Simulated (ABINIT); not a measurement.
Two runs on CdSe (Cadmoselite).

The database entry behind the starting cell differs from later determinations by our own check (inner coordinate of an old entry), so it need not match the best structure at ambient conditions.

```xyz
4
Lattice="4.3000 0.0000 0.0000 -2.1500 3.7239 0.0000 0.0000 0.0000 7.0200" Properties=species:S:1:pos:R:3 pbc="T T T"
Cd    0.0000    2.4826    0.0000
Cd    2.1500    1.2413    3.5100
Se    0.0000    2.4826    2.7027
Se    2.1500    1.2413    6.2127
```

The cell and positions come from the Crystallography Open Database and are kept as given unless a step says otherwise.

The first (ABINIT, G0W0 on PBE, norm-conserving files, 3×3×2 mesh, 118 bands, screening to 106.1 eV, Godby-Needs plasmon pole) moved the gap on the mesh from 0.70 eV to 1.23 eV.

Q: What gap does the second give (ABINIT, evGW0 on PBE, norm-conserving files, 3×3×2 mesh, 118 bands, screening to 106.1 eV, Godby-Needs plasmon pole, carried to self-consistency)?

1.28 eV, that is +0.06 eV from the first. Updating the levels in G widens the gap a little.

The 3×3×2 mesh is coarse for this cell, which bears on the long-range parts of exchange and screening.

The RPA ε∞ on this mesh reaches over 25; with a narrow direct gap a coarse mesh can overstate it, and the correction is then too small.

Wall times in the study that this comes from, which may hold more runs than are used here (ABINIT, PBE, CdSe, 4 atoms, cutoff 48 Ha), all on 8 MPI ranks of Intel Xeon Platinum 8488C (Sapphire Rapids), shared host:

| run | k-mesh | bands | screening cutoff | frequencies | runs | wall time |
| --- | --- | --- | --- | --- | --- | --- |
| SCF | 6×6×4 | – | – | – | 1 | 2.1 min |
| states at fixed density | 3×3×2 | 128 | – | – | 1 | 71 s |
| screening | 3×3×2 | 118 | 3.9 Ha | plasmon pole | 1 | 48 s |
| G0W0 self-energy | 3×3×2 | 118 | 3.9 Ha | plasmon pole | 1 | 5.5 s |
| evGW0 self-energy, one cycle | 3×3×2 | 118 | 3.9 Ha | plasmon pole | 3 | 1.7 to 1.8 min each |

Each time is that of one step. Some steps read the files of earlier runs, which need not all be listed here.

[Paths, hosts, dates, memory and timing lines, banners, echoed tables and standing remarks are left out of the program output.]

[Logs are printed without paths, hosts, clocks, repeated set-up lines and the standing remarks that a program may print on its own settings, such as how far it seeks lower states.]

[Runs of the session that timed out or met a known fault of the program may be left out.]

[Hosts, paths, dates, database ids (printed as entryN), source tags and the programs' standing remarks are cut or masked in the printed files.]

[G0W0 gaps are taken among the corrected bands and points alone; a level outside them can change the order at an edge.]

[Where the unnamed code stands beside ABINIT at settings called matched, ABINIT's density can come from a denser mesh and the files from another edition; pairs whose starting gaps differed by over 0.03 eV were left out, so agreement reads better than it is.]
